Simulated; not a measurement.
# Ca2Si (Fm-3m): phonons and vibrational spectra, part 3 of 3

Task: relax Ca2Si (Fm-3m), then find its harmonic phonons.

DFT LDA, scalar-relativistic, plane waves, PAW.

So far. Step 3 (Tight relaxation): The forces vanish by symmetry and the pressure is 0.002 GPa, within the tolerances set. The cell now holds 28.61 Å³/atom. Step 4 (Zone-centre response): Before it was imposed, the acoustic sum rule was missed by 4.2e-5 eV/Å² and the charge sum rule by 8.8e-4 e. Small misses are needed for a sound result but don't prove that mesh and cutoff are converged. The lowest optical mode is real, 195 cm⁻¹. The relaxed cell has a = 7.002 Å (conventional setting).

## (5) The dispersion

Stability and thermal properties need the whole zone. Linear response on a 2×2×2 q mesh gives force constants as far as a supercell of that size would, and the tensors from the zone-centre run are typed in so that the long-range dipole term is interpolated apart.

Contents of input.yaml:

```yaml
crystal:
  lattice:
    - [0.0, 3.5012253204, 3.5012253204]
    - [3.5012253204, 0.0, 3.5012253204]
    - [3.5012253204, 3.5012253204, 0.0]
  atoms:
    - { symbol: Ca, position: [0.75, 0.75, 0.75] }
    - { symbol: Ca, position: [0.25, 0.25, 0.25] }
    - { symbol: Si, position: [0.0, 0.0, 0.0] }
kpoints:
  mp_grid: { grid: [8, 8, 8] }
hamiltonian:
  xc: lda
scf:
  occupations: { method: fixed }
output:
  eigenvalues: true
phonons:
  method: dfpt
  qmesh: [2, 2, 2]
  temperatures: { t_max: 1000, t_step: 50 }
  qpath:
    path:
      - [[0.0, 0.0, 0.0], [0.5, 0.0, 0.5], [0.625, 0.25, 0.625]]
      - [[0.375, 0.375, 0.75], [0.0, 0.0, 0.0], [0.5, 0.5, 0.5], [0.5, 0.25, 0.75], [0.5, 0.0, 0.5]]
    npoints: 10
  non_analytic_term:
    high_frequency_dielectric_tensor: [[13.7364, 0.0, 0.0], [0.0, 13.7364, 0.0], [0.0, 0.0, 13.7364]]
    born_effective_charges:
      - { species: Ca, tensor: [[1.9296, 0.0, 0.0], [0.0, 1.9296, 0.0], [0.0, 0.0, 1.9296]] }
      - { species: Ca, tensor: [[1.9296, 0.0, 0.0], [0.0, 1.9296, 0.0], [0.0, 0.0, 1.9296]] }
      - { species: Si, tensor: [[-3.8591, 0.0, 0.0], [0.0, -3.8591, 0.0], [0.0, 0.0, -3.8591]] }
    source: "zone-centre run at this cell"
```

The run is started by

```
dft run input.yaml --threads 4 --pin off --max-ram 7168MiB --backend cpu --events-out ev --progress --plain --runs-dir out
```

Numbers of over 12 decimals in the logs are rounded to 6 here.

Log:

```text
Warning: phonons: the dynamical matrix that this run interpolates holds no multipole term above the dipole-dipole one, and a site of this crystal is no centre of inversion, so its interpolated transverse optical and acoustic branches and sound speeds can stay off near Gamma, and the density of states and the thermodynamics with them. What a run solves at a wave vector of phonons.qpoints, Gamma apart, where the deck admits one, is free of this, and under fd what a larger phonons.supercell samples
[...]
Crystal: 3 atoms, lattice volume = 85.840 Å³
Basis set: ecut = 420 eV, 1687 PW (Γ), exchange–correlation on 72×72×72 points (8 copies of the dense FFT grid, shifted against one another)
Bands: 16, of which v1, the nominal top of the filled ones, is band 12 counted from 1 (11 counted from 0)
Symmetry: 48 space group operations
k-points: 29 of 512
[...]
SCF iter   1: F=—  HF=-4155.331123 eV  |F-HF|=—  |Δ(HF+E_count)|=         —  Δρ=4.53e-3  dr2=1.32e-2  ethr=1.77e-3  ⟨swp⟩=4.0  Hψ=2206  notcnv=0  defer=26
[...]
SCF iter   8: F=-4155.329494 eV  HF=-4155.329494 eV  |F-HF|=0.00e0  |Δ(HF+E_count)|=  7.28e-12  Δρ=1.92e-8  dr2=1.85e-13  ethr=1.00e-12  ⟨swp⟩=8.8  Hψ=2876  notcnv=0
SCF 1 converged in 8 iterations: F = -4155.329494 eV  dr2 = 1.85e-13
[...]
NSCF: frozen V_eff on 29 k-points
[...]
DFPT response loops at q = (0, 0, 0) (fractional): preconditioner auto → Resta (q_TF=auto, 2.206 Å⁻¹)  ε∞=12.2 (no band partly filled); β = 1.00, the filter's whole step (`scf.mixing.beta` (0.50) is not read by the response loops at its default; to damp them type it under 1.00, their step now; it binds the ground state too); Broyden in place of MSR1
[...]
SCF converged after 8 iterations
Free energy (F): -4155.329494 eV
[...]
Internal energy: -4155.329494 eV  (E = F + TS)
E sigma→0 (E₀):  -4155.329494 eV
Fermi energy:    5.471336 eV
[...]
--- Band table (eV; the first three rows and the last of 29) ---
  k-point 0: bands = [... 8 lower, -1.2458, 4.9466, 4.9466, 4.9466, 7.1766, 7.1766, 7.3569, 10.4557]
  k-point 1: bands = [... 8 lower, -1.1484, 4.6118, 5.0005, 5.0005, 7.2298, 7.2298, 7.8934, 9.9239]
  k-point 2: bands = [... 8 lower, -0.8948, 4.0545, 5.1350, 5.1350, 7.3968, 7.3968, 8.6036, 9.5024]
  k-point 28: bands = [... 8 lower, -0.2395, 4.1884, 4.1884, 5.1419, 6.4728, 8.0068, 8.0068, 8.9029]
--- Phonons (Γ-DFPT): 2 representative perturbations + reference (Σ response iterations 6) ---
  ASR residual: 2.274e-5 → 0.000e0 eV/Å²; symmetrization residual: 3.390e-6 eV/Å²
  ASR residual per site (eV/Å²): 2.27e-5 2.27e-5 4.91e-6
  Γ frequencies (cm⁻¹): 0.00 0.00 0.00 195.33 195.33 195.33 228.38 228.38 228.38
--- Phonons (arbitrary-q DFPT): 3 irreducible q on the 2×2×2 mesh ---
  q = [0.0000, 0.0000, 0.0000] (star 1, of the zone-centre solve; hermiticity 1.70e-6, symmetrization 4.31e-14): -0.00 -0.00 -0.00 195.33 195.33 195.33 228.38 228.38 228.38
  q = [0.0000, 0.0000, -0.5000] (star 4, 2 solved perturbations on 150 of 512 k-point pairs; hermiticity 8.32e-7, symmetrization 1.65e-13): 115.16 115.16 148.59 166.97 166.97 190.79 222.87 222.87 248.58
  q = [0.0000, -0.5000, -0.5000] (star 3, 4 solved perturbations in 308 linear systems a pass and spin channel, the states on 95 of 512 k-point pairs; hermiticity 5.06e-7, symmetrization 1.57e-13): 79.35 110.19 110.19 171.96 171.96 226.70 226.70 243.23 246.69
  sum rule: each row above includes the acoustic sum rule's correction from the zone centre's row sums; it moved no ω² by more than (0.39 cm⁻¹)²
  mesh force constants: q→R imaginary residual 4.01e-17; ASR residual 2.274e-5 → 0.000e0 eV/Å²; symmetrization residual 2.665e-15 eV/Å²
  interpolated dispersion: 63 rows × 9 modes
  density of states and harmonic sums: on the 16×16×16 q-mesh, interpolated from the force constants of a 2×2×2 supercell (with the dipole–dipole term of supplied tensors)
  largest difference from the sums on the solved wave vectors: F 7.28e-2 eV, S 1.05e-4 and C_V 3.22e-5 eV/K
  zero-point energy: 0.098118 eV/cell   skipped modes (ω ≤ 0): 3   left out of the sums: 8.14e-5 of the cell's modes: C_V's classical limit lies that fraction below 3 k_B per atom; for a crystal, a wire or a layer, F and S can be off by more, and a phonons.interpolated_qmesh denser along its periods is the remedy for the sampling
```

Run time: 25 s. Hardware: 4 threads of Arm Neoverse V2, shared host; peak memory 0.77 GiB; 95 s of CPU time.

Numbers from this step:

```
sum-rule residual before enforcement                    : 2.27e-5 eV/Å²
lowest frequency on the path                            : 0 cm⁻¹
highest frequency on the path or at a solved wavevector : 286.4 cm⁻¹
mean frequency                                          : 175.9 cm⁻¹
Debye temperature (second moment)                       : 342 K
logarithmic mean frequency                              : 165.8 cm⁻¹
lowest mode on the q mesh (acoustic modes at Γ apart)   : 79.35 cm⁻¹
zero-point energy per atom                              : 32.71 meV
heat capacity at 300 K                                  : 23.40 J/(mol atoms K)
vibrational entropy at 300 K                            : 31.45 J/(mol atoms K)
```

Frequencies (cm⁻¹) solved at each irreducible wavevector; negative means imaginary. Frequencies by wavevector, by row:

```tsv
q in reciprocal lattice units	star	mode 1	mode 2	mode 3	mode 4	mode 5	mode 6	mode 7	mode 8	mode 9
0 0 0	1	0	0	0	195.3	195.3	195.3	228.4	228.4	228.4
0 0 -0.5	4	115.2	115.2	148.6	167	167	190.8	222.9	222.9	248.6
0 -0.5 -0.5	3	79.3	110.2	110.2	172	172	226.7	226.7	243.2	246.7
```

Interpolated from a 2×2×2 q mesh, with the LO-TO term (at Γ the limit along the path; where Γ stands inside the path, tables give the limit on arrival). Phonon branches along the path, in cm⁻¹:

```tsv
point	branch 1	branch 2	branch 3	branch 4	branch 5	branch 6	branch 7	branch 8	branch 9
Γ	0	0	0	195	195	195	228	228	286
halfway	78	78	149	155	180	180	228	228	276
X	79	110	110	172	172	227	227	243	247
halfway	81	113	114	170	176	225	227	241	244
U	86	122	122	162	185	218	227	236	239
jump to K	86	122	122	162	185	218	227	236	239
halfway	79	105	144	159	168	193	226	228	266
Γ	0	0	0	195	195	195	228	228	286
halfway	81	81	119	180	181	181	227	227	272
L	115	115	149	167	167	191	223	223	249
halfway	109	114	135	159	185	198	228	233	240
W	86	104	151	151	185	223	230	230	236
halfway	82	108	124	168	178	226	226	240	241
X	79	110	110	172	172	227	227	243	247
```

The phonon branches as a text plot (rows in cm⁻¹):

```
    280 |*******                  **********
    268 |       **              **          **
    257 |         ***        ***              **
    245 |            ********                   *******      ****
    233 |************  **********************       **********
    221 |         ** ******  ****            *********   ********
    209 |                  **                          **
    197 |***     *           *************          ***
    185 |  ******       *****     ***     ***  ***** *********
    173 |   *   *********    ** **           **** ***         ***
    161 |    ***         **    **                *******   ***
    149 |      *           ******             *****     ****
    137 |       *           ***              *     *****    *
    125 |    **          ***   * *                           **
    113 |        *  *****                   *  **********     ***
    101 |   *    ***            *          *  *        * *****
     90 |       *   *    ******* ***         *          *****
     78 |      *     ****       *         * *                ****
     66 |  * **                  ****      *
     54 |   *                     **     **
     42 |                           *
     30 | **                        **  **
     18 | *                          *  *
      6 |*                            **
         Γ           X  U|K            Γ         L        W     X
```

Tetrahedra on a 16×16×16 mesh, mean over bins of 5 cm-1. Interpolated from a 2×2×2 q mesh. Phonon density of states against wavenumber; read off at these points:

wavenumber (cm⁻¹), phonon density of states (1/cm⁻¹/cell) and a bar:
```
        2      0.000 
       18      0.000 
       28      0.001 
       42      0.002 
       58      0.004 
       72      0.008 #
       82      0.019 ##
       98      0.049 #####
      108      0.061 ######
      112      0.058 ######
      122      0.039 ####
      138      0.038 ####
      152      0.015 ##
      168      0.059 ######
      178      0.064 #######
      182      0.086 #########
      192      0.044 #####
      208      0.015 ##
      218      0.014 #
      228      0.292 ##############################
      232      0.076 ########
      248      0.034 ####
      262      0.019 ##
      272      0.013 #
      288      0.000
```

The partial phonon density of states has structure finer than the step of the table below, so its rows give means over 10 cm⁻¹, whole bins alone (the curve runs from -10 to 304 cm⁻¹). Peaks (cm⁻¹: height): Ca 94.7: 0.0452, 108.6: 0.0592, 132.3: 0.0386, 185.6: 0.0752, 227.1: 0.0785; Si 227.1: 0.166.

Phonopy on the run's constants, 15x15x15 mesh, Gaussian sigma 2.2 cm-1. Interpolated from a 2×2×2 q mesh. The partial phonon density of states by wavenumber; means over each step; values in 1/cm⁻¹/cell:

```tsv
wavenumber (cm⁻¹)	Ca	Si
0	6.3e-5	2.3e-5
10	1.2e-6	4.0e-7
20	4.6e-4	1.6e-4
30	5.3e-4	1.8e-4
40	0.00168	5.7e-4
50	0.00174	5.5e-4
60	0.00434	0.00135
70	0.00492	0.00139
80	0.0143	0.00246
90	0.0356	0.00345
100	0.0384	0.00378
110	0.0527	0.00568
120	0.0411	0.00586
130	0.0321	0.00418
140	0.0279	0.00333
150	0.0206	0.00290
160	0.0377	0.00616
170	0.0486	0.00972
180	0.0616	0.0139
190	0.0523	0.00935
200	0.0144	0.00496
210	0.00948	0.00476
220	0.0184	0.0298
230	0.0510	0.104
240	0.0127	0.0274
250	0.00635	0.0226
260	0.00526	0.0151
270	0.00378	0.0104
280	0.00196	0.00549
290	1.7e-4	5.0e-4
```

Harmonic thermodynamic functions per atom, from the density of states. Interpolated from a 2×2×2 q mesh. Thermodynamic functions, by row:

```tsv
T (K)	F_vib (meV/atom)	S (J/mol-atom/K)	C_V (J/mol-atom/K)
0	32.71	0	0
50	32.43	2.147	5.64
100	29.55	9.24	15.05
200	12.84	22.27	21.67
300	-15.26	31.45	23.4
400	-51.54	38.28	24.05
500	-94.11	43.68	24.37
600	-141.8	48.14	24.54
700	-193.7	51.94	24.65
800	-249.2	55.23	24.71
900	-308	58.14	24.76
1000	-369.7	60.76	24.8
```

Harmonic mean-square displacement, third of the trace. Interpolated from a 2×2×2 q mesh. Mean square displacements, by row:

```tsv
T (K)	Ca1 U_eq (Å²)	Ca2 U_eq (Å²)	Si3 U_eq (Å²)
0	0.00301	0.00301	0.00309
100	0.00445	0.00445	0.00395
300	0.0109	0.0109	0.00857
600	0.02131	0.02131	0.01644
```

Symmetry leaves 3 wavevectors to solve. The lowest mode among them, the acoustic zeros apart, lies at q = (0, -0.5, -0.5) and is real, 79.3 cm⁻¹.

## (6) Outcome

```
space group after relaxation (within 0.01 Å)            : Fm-3m
volume per atom                                         : 28.6 Å³
gap on the k-mesh                                       : 0.401 eV
highest optical mode at the zone centre (no LO-TO term) : 228 cm⁻¹
top of the zone-centre spectrum with the field          : 286 cm⁻¹
lowest optical zone-centre mode                         : 195 cm⁻¹
mean high-frequency dielectric constant                 : 13.7
mean static dielectric constant                         : 21.6
largest Born charge (third of the trace)                : -3.86 e
lowest mode on the q mesh (acoustic modes at Γ apart)   : 79.3 cm⁻¹
highest frequency on the path or at a solved wavevector : 286 cm⁻¹
zero-point energy per atom                              : 32.7 meV
heat capacity at 300 K                                  : 23.4 J/(mol atoms K)
vibrational entropy at 300 K                            : 31.4 J/(mol atoms K)
Debye temperature (second moment)                       : 342 K
imaginary modes on the 2×2×2 q mesh                     : none
```

In words: The structure is a minimum as far as tested: no mode is imaginary at the 3 irreducible wavevectors of the 2×2×2 mesh, and the softest away from the acoustic zeros lies at 79 cm⁻¹. Without the field, the optical modes at Γ span 195 to 228 cm⁻¹. The highest mode in this list at Γ, 228.4 cm⁻¹, is mostly motion of Si (74 % of the kinetic energy). With the macroscopic field of the longitudinal modes the top of the zone-centre spectrum lies at 286 cm⁻¹, against 228 cm⁻¹ without it. Lattice motion raises the mean dielectric constant from 13.74 to 21.61. The strongest infrared line is at 228 cm⁻¹. Averaged over orientations, the strongest Raman line at 532 nm and 300 K is at 195 cm⁻¹. The tensors are the static, non-resonant ones, while 532 nm light (2.33 eV) lies above the computed gap. With the field response the log warns that the k mesh is coarse for the force constants too, so the frequencies may not be converged. The program warns that the interpolation holds no quadrupole term, so branches close to Γ can be off in this crystal. These are harmonic frequencies at zero temperature: anharmonic shifts, linewidths and thermal expansion are left out.

[Logs are printed without paths, hosts, clocks, repeated set-up lines and the standing remarks that a program may print on its own settings, such as how far it seeks lower states.]

[Hosts, paths, dates, database ids (printed as entryN), source tags and the programs' standing remarks are cut or masked in the printed files.]
